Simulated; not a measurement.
## Cost against accuracy in the optics of MnAs

Aim: to see which settings the spectrum of MnAs depends on, and what each costs. The cell comes from an older database entry, whose edges can differ from later determinations, mostly by under a per cent.

Method: DFT, PBE, plane-wave PAW, default files, scalar-relativistic, independent-particle optical response without local fields.

The database entry behind the starting cell differs from later determinations by our own check (0.1 to 0.3 % short, probably kX units), so it need not match the best structure at ambient conditions.

## (1) The starting structure

Symmetry: P6_3/mmc, No. 194, hexagonal system. Conventional cell: a = 3.710 Å, b = 3.710 Å, c = 5.691 Å, α = 90.00°, β = 90.00°, γ = 120.00°. As has 6 Mn at 2.57 Å nearest. Nearest to Mn lie 6 As at 2.57 Å and 2 Mn at 2.85 Å. Farther neighbours are not listed.

Structure file:

```cif
data_structure
_symmetry_space_group_name_H-M 'P 1'
_symmetry_Int_Tables_number 1
_cell_length_a 3.7100
_cell_length_b 3.7100
_cell_length_c 5.6910
_cell_angle_alpha 90.000
_cell_angle_beta 90.000
_cell_angle_gamma 120.000
_cell_volume 67.84
loop_
_atom_site_label
_atom_site_type_symbol
_atom_site_fract_x
_atom_site_fract_y
_atom_site_fract_z
_atom_site_occupancy
As1 As 0.66667 0.33333 0.75000 1
As2 As 0.33333 0.66667 0.25000 1
Mn3 Mn 0.00000 0.00000 0.50000 1
Mn4 Mn 0.00000 0.00000 0.00000 1
```

## (2) Spectrum

The spectrum is a sum over vertical transitions between filled and empty bands at the fixed density, so many empty bands are needed.

File input.yaml:

```yaml
crystal:
  lattice:
    - [3.71, 0.0, 0.0]
    - [-1.855, 3.212954248, 0.0]
    - [0.0, 0.0, 5.691]
  atoms:
    - { symbol: As, position: [0.6666666667, 0.3333333333, 0.75] }
    - { symbol: As, position: [0.3333333333, 0.6666666667, 0.25] }
    - { symbol: Mn, position: [0.0, 0.0, 0.5], spin: 4.0 }
    - { symbol: Mn, position: [0.0, 0.0, 0.0], spin: 4.0 }
magnetization:
  spin_polarized: true
kpoints:
  mp_grid: { grid: [9, 9, 5] }
scf:
  occupations: { method: fermi_dirac, width: 0.05 }
hamiltonian:
  xc: pbe
  pseudopotentials: { kind: paw }
output:
  optics:
    e_range: [0, 20]
    de: 0.05
    sigma: 0.1
    drude_damping: 0.03
    nscf_kmesh: { grid: [12, 12, 6] }
    bands: { spectra_wanted_up_to: 20 }
```

The run is started by

```console
$ dft run input.yaml --threads 4 --pin off --max-ram 8192MiB --backend cpu --events-out ev --progress --plain --runs-dir out
```

Numbers of over 12 decimals in the logs are rounded to 6 here.

Log:

```text
[...]
Crystal: 4 atoms, lattice volume = 67.837 Å³
Basis set: ecut = 420 eV, 1339 PW (Γ)
Bands: 41, of which v1, the nominal top of the filled ones, is band 30 counted from 1 (29 counted from 0)
[...]
Space group: P63/mmc (ITA 194), of the structure as read, at distance tolerance 4.1e-5 Å
[...]
k-points: 36 of 405
[...]
SCF 1 converged in 16 iterations: F = -17510.795511 eV  dr2 = 2.23e-12
[...]
SCF converged after 16 iterations
Magnetization: 6.2087 μB (33.1044 up, 26.8956 down)
[...]
Free energy (F): -17510.795511 eV
[...]
Fermi energy:    13.317392 eV
[...]
(head of the table of spectra)
# intraband_term = drude
# n_periodic_directions = 3
# eps1_interband_at_0(xx yy zz xy xz yz) = 130.864082 130.864082 96.357970 0.000000 -0.000000 0.000000
# eps1_interband_at_0_completed(xx yy zz) = 130.937295 130.937295 96.431224
# k_sum = mesh_cells
# eps2_relative_error = 0.0009
# drude_weight_relative_error = 0.0020
# eps1_interband_at_0_relative_error = 0.0037
# f_sum_interband_n_eff(xx yy zz) = 24.422566 24.422566 23.919509
# f_sum_interband_n_eff_momentum_only(xx yy zz) = 17.395446 17.395446 17.264056
# fermi_ev = 13.292807
# fermi_mp_grid = 12 12 6
# fermi_mp_shift = 0 0 0
# occupation_method = fermi_dirac
# smearing_width_ev = 5e-2
# drude_damping_ev = 3e-2
# drude_plasma_energy_squared_ev2(xx yy zz xy xz yz) = 22.460753 22.460753 30.747041 0.000000 -0.000000 0.000000
# drude_plasma_energy_ev(xx yy zz) = 4.739278 4.739278 5.545001
# f_sum_intraband_n_eff(xx yy zz) = 1.105037 1.105037 1.512710
# f_sum_n_eff(xx yy zz) = 25.527603 25.527603 25.432220 of n_electrons = 60.000000
```

The job ended after 16 min (4 threads of Intel Xeon at 2.50GHz (Skylake/Cascade Lake), shared host; peak memory 2.9 GiB).

Numbers from this step:

| Quantity | Value |
| --- | --- |
| magnetization | 6.209 μB |
| absolute magnetization | 6.981 μB |
| site moments | -0.1265, -0.1265, 3.128, 3.128 μB |
| main peak of the optical conductivity above 1 eV, first axis | 4.053 eV |
| Drude plasma energy, first axis | 4.739 eV |
| bands summed | 75 |
| spectra valid up to | 30.96 eV |
| program's estimate of the k-sum error in Im epsilon | 0.09 % |
| electrons in the f-sum | 25.53 |

The Im ε has structure finer than the step of the table below, so its rows give means over 0.5 eV, whole bins alone (the curve runs from 0.3 to 20 eV). Peaks (eV: height): E ∥ z 2.25: 16.9, 3.55: 14.5, 5.15: 10.9, 8.10: 5.39.

Table of Im ε by photon energy; means over each step:

```csv
photon energy (eV),E ∥ x or y,E ∥ z
1.0,36.1,27.7
1.5,18.4,20.1
2.0,14.8,13.7
2.5,12.9,13.6
3.0,12.8,11.5
3.5,13.4,13.2
4.0,12.9,12.6
4.5,10.3,10.5
5.0,8.97,9.94
5.5,7.17,9.38
6.0,5.69,4.25
6.5,4.39,3.31
7.0,3.63,4.07
7.5,4.18,4.72
8.0,5.52,5.16
8.5,5.05,3.78
9.0,3.89,3.29
9.5,3.19,3.07
10.0,3.28,3.22
10.5,2.91,2.83
11.0,2.40,2.29
11.5,1.86,1.85
12.0,1.66,1.76
12.5,1.51,1.65
13.0,1.37,1.48
13.5,1.07,1.20
14.0,0.917,1.02
14.5,0.796,0.930
15.0,0.681,0.849
15.5,0.630,0.769
16.0,0.587,0.687
16.5,0.507,0.632
17.0,0.490,0.568
17.5,0.460,0.474
18.0,0.432,0.426
18.5,0.403,0.426
19.0,0.380,0.384
19.5,0.338,0.340
```

## (3) Functional LDA

The cell stays as it is, so only the potential changes with the functional.

This step: DFT, LDA, plane-wave PAW, default files, scalar-relativistic, independent-particle optical response without local fields.

Edit input.yaml of step 2 so:

```diff
@@ -17,3 +17,3 @@
 hamiltonian:
-  xc: pbe
+  xc: lda
   pseudopotentials: { kind: paw }
```

Log:

```text
[...]
Crystal: 4 atoms, lattice volume = 67.837 Å³
Basis set: ecut = 420 eV, 1339 PW (Γ)
Bands: 41, of which v1, the nominal top of the filled ones, is band 30 counted from 1 (29 counted from 0)
[...]
k-points: 36 of 405
[...]
SCF 1 converged in 17 iterations: F = -17230.001157 eV  dr2 = 2.45e-13
[...]
SCF converged after 17 iterations
Magnetization: 5.8875 μB (32.9437 up, 27.0563 down)
[...]
Free energy (F): -17230.001157 eV
[...]
Fermi energy:    12.870989 eV
[...]
(head of the table of spectra)
# intraband_term = drude
# n_periodic_directions = 3
[...]
# eps1_interband_at_0_completed(xx yy zz) = 140.863935 140.863935 126.470258
# k_sum = mesh_cells
# eps2_relative_error = 0.0020
# drude_weight_relative_error = 0.0036
# eps1_interband_at_0_relative_error = 0.0218
# f_sum_interband_n_eff(xx yy zz) = 24.569208 24.569208 24.064987
# f_sum_interband_n_eff_momentum_only(xx yy zz) = 17.585237 17.585237 17.438989
# fermi_ev = 12.848580
# fermi_mp_grid = 12 12 6
# fermi_mp_shift = 0 0 0
# occupation_method = fermi_dirac
# smearing_width_ev = 5e-2
# drude_damping_ev = 3e-2
[...]
# drude_plasma_energy_ev(xx yy zz) = 4.409345 4.409345 5.290799
# f_sum_intraband_n_eff(xx yy zz) = 0.956534 0.956534 1.377193
# f_sum_n_eff(xx yy zz) = 25.525743 25.525743 25.442181 of n_electrons = 60.000000
```

Elapsed: 6.6 min, on 4 threads; peak memory 2.9 GiB; 25 min of CPU time.

Read-outs, printed or worked out from the files:

- magnetization: 5.887 μB
- absolute magnetization: 6.522 μB
- site moments: -0.1080, -0.1080, 2.942, 2.942 μB
- main peak of the optical conductivity above 1 eV, first axis: 3.875 eV
- Drude plasma energy, first axis: 4.409 eV
- spectra valid up to: 31.04 eV
- program's estimate of the k-sum error in Im epsilon: 0.2 %

The Im ε, E ∥ x or y has structure finer than the step of the table below, so its rows give means over 1 eV, whole bins alone (the curve runs from 0.3 to 20 eV). Peaks (eV: height): functional LDA 8.1: 5.97.

The runs together, line E ∥ x or y. The Im ε, E ∥ x or y by photon energy; means over each step:

| photon energy (eV) | base run | functional LDA |
| --- | --- | --- |
| 1 | 35.3 | 36.5 |
| 2 | 15.0 | 16.1 |
| 3 | 13.0 | 14.3 |
| 4 | 12.5 | 13.2 |
| 5 | 8.89 | 8.70 |
| 6 | 5.70 | 5.32 |
| 7 | 3.79 | 3.63 |
| 8 | 5.19 | 5.24 |
| 9 | 3.95 | 3.95 |
| 10 | 3.16 | 3.09 |
| 11 | 2.38 | 2.37 |
| 12 | 1.66 | 1.68 |
| 13 | 1.33 | 1.29 |
| 14 | 0.916 | 0.918 |
| 15 | 0.692 | 0.695 |
| 16 | 0.578 | 0.568 |
| 17 | 0.487 | 0.487 |
| 18 | 0.431 | 0.435 |
| 19 | 0.377 | 0.376 |

The conductivity's main peak above 1 eV goes from 4.05 to 3.87 eV and the Drude plasma energy along the first axis goes from 4.74 to 4.41 eV, in 40 % of the base run's time.

## (4) Functional r2SCAN

The geometry of step 2 again, with the functional and the cutoff changed.

One rung up from the GGA: a meta-GGA.

This step: DFT, r2SCAN, plane-wave PAW, default files, scalar-relativistic, independent-particle optical response without local fields.

Edit input.yaml of step 3 so:

```diff
@@ -17,3 +17,3 @@
 hamiltonian:
-  xc: lda
+  xc: r2scan
   pseudopotentials: { kind: paw }
```

Total energies of two functionals don't compare. The cutoff isn't typed and follows the default for these files.

Log:

```text
[...]
Crystal: 4 atoms, lattice volume = 67.837 Å³
Basis set: ecut = 500 eV, 1725 PW (Γ), exchange–correlation on 120×120×180 points (64 copies of the dense FFT grid, shifted against one another)
Bands: 41, of which v1, the nominal top of the filled ones, is band 30 counted from 1 (29 counted from 0)
[...]
k-points: 36 of 405
[...]
SCF 1 converged in 26 iterations: F = -17538.949186 eV  dr2 = 2.05e-13
[...]
SCF converged after 26 iterations
Magnetization: 7.2292 μB (33.6146 up, 26.3854 down)
[...]
Free energy (F): -17538.949186 eV
[...]
Fermi energy:    13.363761 eV
[...]
(head of the table of spectra)
# intraband_term = drude
# n_periodic_directions = 3
[...]
# eps1_interband_at_0_completed(xx yy zz) = 102.796010 102.796010 135.170254
# k_sum = mesh_cells
# eps2_relative_error = 0.0024
# drude_weight_relative_error = 0.0045
# eps1_interband_at_0_relative_error = 0.0129
# f_sum_interband_n_eff(xx yy zz) = 25.555777 25.555777 25.160973
# f_sum_interband_n_eff_momentum_only(xx yy zz) = 16.354380 16.354380 16.294225
# fermi_ev = 13.386723
# fermi_mp_grid = 12 12 6
# fermi_mp_shift = 0 0 0
# occupation_method = fermi_dirac
# smearing_width_ev = 5e-2
# drude_damping_ev = 3e-2
[...]
# drude_plasma_energy_ev(xx yy zz) = 5.059872 5.059872 5.685644
# f_sum_intraband_n_eff(xx yy zz) = 1.259596 1.259596 1.590420
# f_sum_n_eff(xx yy zz) = 26.815374 26.815374 26.751393 of n_electrons = 60.000000
```

The job ended after 8.3 min (4 threads; peak memory 3.5 GiB; 32 min of CPU time).

This step gave:

| Quantity | Value |
| --- | --- |
| magnetization | 7.229 μB |
| absolute magnetization | 8.187 μB |
| site moments | -0.1592, -0.1592, 3.669, 3.669 μB |
| main peak of the optical conductivity above 1 eV, first axis | 5.736 eV |
| Drude plasma energy, first axis | 5.060 eV |
| bands summed | 76 |
| spectra valid up to | 32.42 eV |
| program's estimate of the k-sum error in Im epsilon | 0.24 % |
| electrons in the f-sum | 26.82 |

The runs together, line E ∥ x or y. Im ε, E ∥ x or y against photon energy; read off at these points:

| photon energy (eV) | base run | functional r2SCAN |
| --- | --- | --- |
| 1 | 35.3 | 30.3 |
| 2 | 14.6 | 13.6 |
| 3 | 12.8 | 9.16 |
| 4 | 13.4 | 8.89 |
| 5 | 8.73 | 8.77 |
| 6 | 5.64 | 7.45 |
| 7 | 3.49 | 5.60 |
| 8 | 5.53 | 3.38 |
| 9 | 3.81 | 4.92 |
| 10 | 3.44 | 3.19 |
| 11 | 2.39 | 2.84 |
| 12 | 1.68 | 2.00 |
| 13 | 1.39 | 1.48 |
| 14 | 0.916 | 1.20 |
| 15 | 0.672 | 0.826 |
| 16 | 0.591 | 0.615 |
| 17 | 0.489 | 0.560 |
| 18 | 0.432 | 0.425 |
| 19 | 0.377 | 0.391 |
| 20 | 0.321 | 0.358 |

The conductivity's main peak above 1 eV, at 4.05 eV before, now lies at 5.74 eV and the Drude plasma energy along the first axis goes from 4.74 to 5.06 eV, in 51 % of the base run's time.

## (5) Spin-orbit coupling

Spin-orbit coupling splits p, d and f bands, most on heavy atoms, and doubles the states to solve for.

This step: DFT, PBE, plane-wave PAW, default files, with spin-orbit coupling, independent-particle optical response without local fields.

input.yaml, the sections that differ from step 4:

```yaml
crystal:
  lattice:
    - [3.71, 0.0, 0.0]
    - [-1.855, 3.212954248, 0.0]
    - [0.0, 0.0, 5.691]
  atoms:
    - { symbol: As, position: [0.6666666667, 0.3333333333, 0.75] }
    - { symbol: As, position: [0.3333333333, 0.6666666667, 0.25] }
    - { symbol: Mn, position: [0.0, 0.0, 0.5], spin: 4.0, spin_axis: [0.0, 0.0, 1.0] }
    - { symbol: Mn, position: [0.0, 0.0, 0.0], spin: 4.0, spin_axis: [0.0, 0.0, 1.0] }
magnetization:
  noncollinear: true
  spin_orbit: true
hamiltonian:
  xc: pbe
  pseudopotentials: { kind: paw_fr }
# kpoints, scf, output: as in step 4
```

Log:

```text
Warning: scf.convergence.dr2_threshold = 1e-7 eV is looser than 1e-11 eV, the default for `output.optics` on PAW and all-electron files: empty levels that such a close leaves unsettled move lines of the spectra; set scf.convergence.dr2_threshold to the tightest value that every SCF of the run reaches
Engine: dft, x86_64-unknown-linux-gnu
Pseudopotentials: kind: paw_fr
Pseudopotential: As, paw_fr, valence charge 15, recommended cutoff 420 eV (normal), As.paw#standard-fr
Pseudopotential: Mn, paw_fr, valence charge 15, recommended cutoff 420 eV (normal), Mn.paw#standard-fr
Functional definition: PBE
  parameter kappa = 0.804
  parameter beta = 0.066725
  exchange = pbe_x(kappa = kappa, mu = beta*pi^2/3)
  correlation = pbe_c(beta = beta)
Crystal: 4 atoms, lattice volume = 67.837 Å³
Basis set: ecut = 420 eV, 1339 PW (Γ)
Bands: 72, of which v1, the nominal top of the filled ones, is band 60 counted from 1 (59 counted from 0)
Symmetry: 12 space group operations + 12 with time reversal
Magnetic group: BNS 194.270 (UNI 1500), of the structure as read, at distance tolerance 4.1e-5 Å
k-points: 36 of 405 (time reversal used)
Projection manifold: j_resolved (fully-relativistic pseudo-atomic orbitals)
Non-local potential: As, projectors of the file, l = 0: 2, l = 1: 4, l = 2: 6, l = 3: 2
Non-local potential: Mn, projectors of the file, l = 0: 3, l = 1: 4, l = 2: 6, l = 3: 2
PAW form: soft (Blöchl's): semilocal exchange-correlation on the pseudo side does not see the compensation charge
PAW one-centre angular grid: As, 590 points (default); XC on 64 Gauss nodes
PAW one-centre angular grid: Mn, 590 points (default); XC on 64 Gauss nodes
Initial density: superposition of atomic densities (chi_scale 0.1, normalization cell)
Starting moments: Σ|m| = 8 μB on 2 of 4 sites
Initial wavefunctions: pseudopotential atomic-orbital guess
Functional: x = pbe(κ = 0.804, μ = 0.219515), c = pbe(β = 0.066725)
SCF iter   1: F=—  HF=-17510.872966 eV  |F-HF|=—  |Δ(HF+E_count)|=         —  Δρ=7.00e-2  dr2=1.88e0  dr2_m=7.61e-1  ethr=3.10e-3  |M|=6.36e0 ∫|m|=6.98e0 μB  |m|>n=0.0e0 m-floor=0.0e0 τ_xc=6.0e-15 mc-row=0.0e0  β_m=0.30  ⟨swp⟩=7.5  Hψ=11405  notcnv=0  defer=2
preconditioner: auto → Kerker (q_TF=auto, 2.673 Å⁻¹)  [metal: Δε(μ)=0.034 eV  Ē_g=5.838 eV  σ=0.050 eV  W_gap=0.17  n_scr=22 (ndim 8)  ℏωp=22.1 eV  f_vac=0.000  D(μ)=2.52/eV (n_scr^D=22)]
spin=Noncollinear: Kerker preconditioning applied to the charge; magnetization (m_x, m_y, m_z) channels mix plain (no charge-response kernel on spin).
SCF iter   2: F=—  HF=-17511.039463 eV  |F-HF|=—  |Δ(HF+E_count)|=   1.66e-1  Δρ=5.31e-2  dr2=3.07e-1  dr2_m=4.39e-1  ethr=3.10e-3  |M|=6.41e0 ∫|m|=7.04e0 μB  |m|>n=0.0e0 m-floor=0.0e0 τ_xc=1.6e-3 mc-row=0.0e0  β_m=0.30  ⟨swp⟩=2.1  Hψ=3702  notcnv=0  defer=44
SCF iter   3: F=—  HF=-17511.193807 eV  |F-HF|=—  |Δ(HF+E_count)|=   1.54e-1  Δρ=4.00e-2  dr2=1.85e-1  dr2_m=2.49e-1  ethr=5.11e-4  |M|=6.37e0 ∫|m|=7.04e0 μB  |m|>n=0.0e0 m-floor=0.0e0 τ_xc=2.8e-3 mc-row=0.0e0  β_m=0.30  ⟨swp⟩=2.0  Hψ=2887  notcnv=0  defer=44
SCF iter   4: F=—  HF=-17511.253331 eV  |F-HF|=—  |Δ(HF+E_count)|=   5.95e-2  Δρ=2.63e-2  dr2=1.94e-2  dr2_m=1.08e-1  ethr=3.08e-4  |M|=6.41e0 ∫|m|=7.09e0 μB  |m|>n=0.0e0 m-floor=0.0e0 τ_xc=3.7e-3 mc-row=0.0e0  β_m=1.00  ⟨swp⟩=2.7  Hψ=3862  notcnv=0  defer=44
SCF iter   5: F=—  HF=-17511.360912 eV  |F-HF|=—  |Δ(HF+E_count)|=   1.08e-1  Δρ=3.74e-3  dr2=8.59e-3  dr2_m=1.07e-3  ethr=3.23e-5  |M|=6.35e0 ∫|m|=7.13e0 μB  |m|>n=0.0e0 m-floor=0.0e0 τ_xc=4.5e-3 mc-row=0.0e0  β_m=1.00  ⟨swp⟩=2.1  Hψ=5522  notcnv=0  defer=47
SCF iter   6: F=—  HF=-17511.359971 eV  |F-HF|=—  |Δ(HF+E_count)|=   9.41e-4  Δρ=2.00e-3  dr2=1.31e-3  dr2_m=6.29e-4  ethr=1.43e-5  |M|=6.31e0 ∫|m|=7.12e0 μB  |m|>n=0.0e0 m-floor=0.0e0 τ_xc=5.2e-3 mc-row=0.0e0  β_m=0.30  ⟨swp⟩=2.0  Hψ=3796  notcnv=0  defer=47
SCF iter   7: F=—  HF=-17511.359894 eV  |F-HF|=—  |Δ(HF+E_count)|=   7.73e-5  Δρ=3.47e-3  dr2=4.47e-4  dr2_m=1.88e-3  ethr=2.18e-6  |M|=6.29e0 ∫|m|=7.09e0 μB  |m|>n=0.0e0 m-floor=0.0e0 τ_xc=5.8e-3 mc-row=0.0e0  β_m=0.30  ⟨swp⟩=2.0  Hψ=5075  notcnv=0  defer=47
SCF iter   8: F=—  HF=-17511.359805 eV  |F-HF|=—  |Δ(HF+E_count)|=   8.86e-5  Δρ=3.51e-3  dr2=5.44e-5  dr2_m=1.92e-3  ethr=7.45e-7  |M|=6.28e0 ∫|m|=7.07e0 μB  |m|>n=0.0e0 m-floor=0.0e0 τ_xc=6.2e-3 mc-row=0.0e0  β_m=0.30  ⟨swp⟩=2.0  Hψ=5027  notcnv=0  defer=47
SCF iter   9: F=—  HF=-17511.360177 eV  |F-HF|=—  |Δ(HF+E_count)|=   3.72e-4  Δρ=3.43e-3  dr2=2.45e-5  dr2_m=1.84e-3  ethr=9.07e-8  |M|=6.27e0 ∫|m|=7.06e0 μB  |m|>n=0.0e0 m-floor=0.0e0 τ_xc=6.6e-3 mc-row=0.0e0  β_m=0.30  ⟨swp⟩=2.0  Hψ=4748  notcnv=0  defer=47
[...]
Mixer restart at iter 15: flushing history
spin-set hold released at iteration 15 (site moments' squared step at or under half its running peak, from the soft ceiling on): the magnetisation degrees of freedom join the quasi-Newton model from the next iteration; the mixer history was flushed
[...]
SCF iter  17: F=—  HF=-17511.361927 eV  |F-HF|=—  |Δ(HF+E_count)|=   1.53e-4  Δρ=5.86e-4  dr2=5.76e-6  dr2_m=5.35e-5  ethr=1.04e-8  |M|=6.21e0 ∫|m|=6.99e0 μB  |m|>n=0.0e0 m-floor=0.0e0 τ_xc=8.5e-3 mc-row=0.0e0  β_m=0.73  ⟨swp⟩=2.6  Hψ=4794  notcnv=0  defer=47
SCF iter  18: F=—  HF=-17511.361946 eV  |F-HF|=—  |Δ(HF+E_count)|=   1.98e-5  Δρ=1.34e-4  dr2=9.06e-6  dr2_m=6.72e-8  ethr=9.60e-9  |M|=6.21e0 ∫|m|=6.98e0 μB  |m|>n=0.0e0 m-floor=0.0e0 τ_xc=8.8e-3 mc-row=0.0e0  β_m=0.58  ⟨swp⟩=2.0  Hψ=4592  notcnv=0  defer=47
SCF iter  19: F=—  HF=-17511.361945 eV  |F-HF|=—  |Δ(HF+E_count)|=   1.14e-6  Δρ=4.08e-5  dr2=1.65e-6  dr2_m=5.27e-8  ethr=9.60e-9  |M|=6.21e0 ∫|m|=6.98e0 μB  |m|>n=0.0e0 m-floor=0.0e0 τ_xc=8.8e-3 mc-row=0.0e0  β_m=0.57  ⟨swp⟩=2.0  Hψ=4596  notcnv=0  defer=47
SCF iter  20: F=—  HF=-17511.361945 eV  |F-HF|=—  |Δ(HF+E_count)|=   1.81e-7  Δρ=1.38e-5  dr2=2.11e-7  dr2_m=9.04e-9  ethr=2.75e-9  |M|=6.21e0 ∫|m|=6.98e0 μB  |m|>n=0.0e0 m-floor=0.0e0 τ_xc=8.8e-3 mc-row=0.0e0  β_m=0.78  ⟨swp⟩=2.0  Hψ=2830  notcnv=0  defer=47
SCF iter  21: F=-17511.361945 eV  HF=-17511.361945 eV  |F-HF|=1.19e-8  |Δ(HF+E_count)|=   8.64e-9  Δρ=4.32e-6  dr2=1.66e-8  dr2_m=2.57e-10  ethr=1.67e-10  |M|=6.21e0 ∫|m|=6.98e0 μB  |m|>n=0.0e0 m-floor=0.0e0 τ_xc=8.8e-3 mc-row=0.0e0  ⟨swp⟩=7.4  Hψ=6427  notcnv=0
SCF 1 converged in 21 iterations: F = -17511.361945 eV  dr2 = 1.66e-8
[...]
NSCF: frozen V_eff on 76 k-points
```

The job ended after 51 min (4 threads; peak memory 5.3 GiB).

The run was cut off at the time limit after its SCF cycle had converged; no result of it is taken.

## (6) Runs side by side

Missteps, static runs and runs along another axis are left out of this table.

Times are for 4 threads of Intel Xeon at 2.50GHz (Skylake/Cascade Lake), shared host. The series side by side:

| no. | run | main peak of the optical conductivity above 1 eV, first axis (eV) | Drude plasma energy, first axis (eV) | time | memory (GiB) |
| --- | --- | --- | --- | --- | --- |
| 1 | spectrum | 4.053 | 4.739 | 16 min | 2.9 |
| 2 | functional LDA | 3.875 | 4.409 | 6.6 min | 2.9 |
| 3 | functional r2SCAN | 5.736 | 5.060 | 8.3 min | 3.5 |

## (7) Outcome

```
main peak of the optical conductivity above 1 eV, first axis : 4.05 eV
Drude plasma energy, first axis                              : 4.74 eV
```

**Reading.** The Drude plasma energy along the first axis moves most in “functional LDA” (-7 %) and “functional r2SCAN” (+7 %). Along x the bare Drude plasma energy is 4.7 eV; Re ε first rises through zero at 2.15 eV, far lower, because interband transitions screen the carriers. Im ε is 14 there, so the loss peak at that energy is weak. In the base run ε includes the program's bounded estimate of what the bands above those summed add. The carriers' damping of 0.03 eV is typed, not computed; at 0.8 eV the carriers give 3 % of Im ε along the first axis; the rest comes from the sum over bands, which at low energy also holds close bands and the noise of the mesh. The magnetic state comes from one start and need not be the lowest. The Fermi-Dirac width of 0.05 eV acts as an electron temperature of 580 K in the carriers' term. Besides steps told in other documents, this task had 1 step that ran out of time; those not told in a step above aren't shown.

[Logs are printed without paths, hosts, clocks, repeated set-up lines and the standing remarks that a program may print on its own settings, such as how far it seeks lower states.]

[Hosts, paths, dates, database ids (printed as entryN), source tags and the programs' standing remarks are cut or masked in the printed files.]
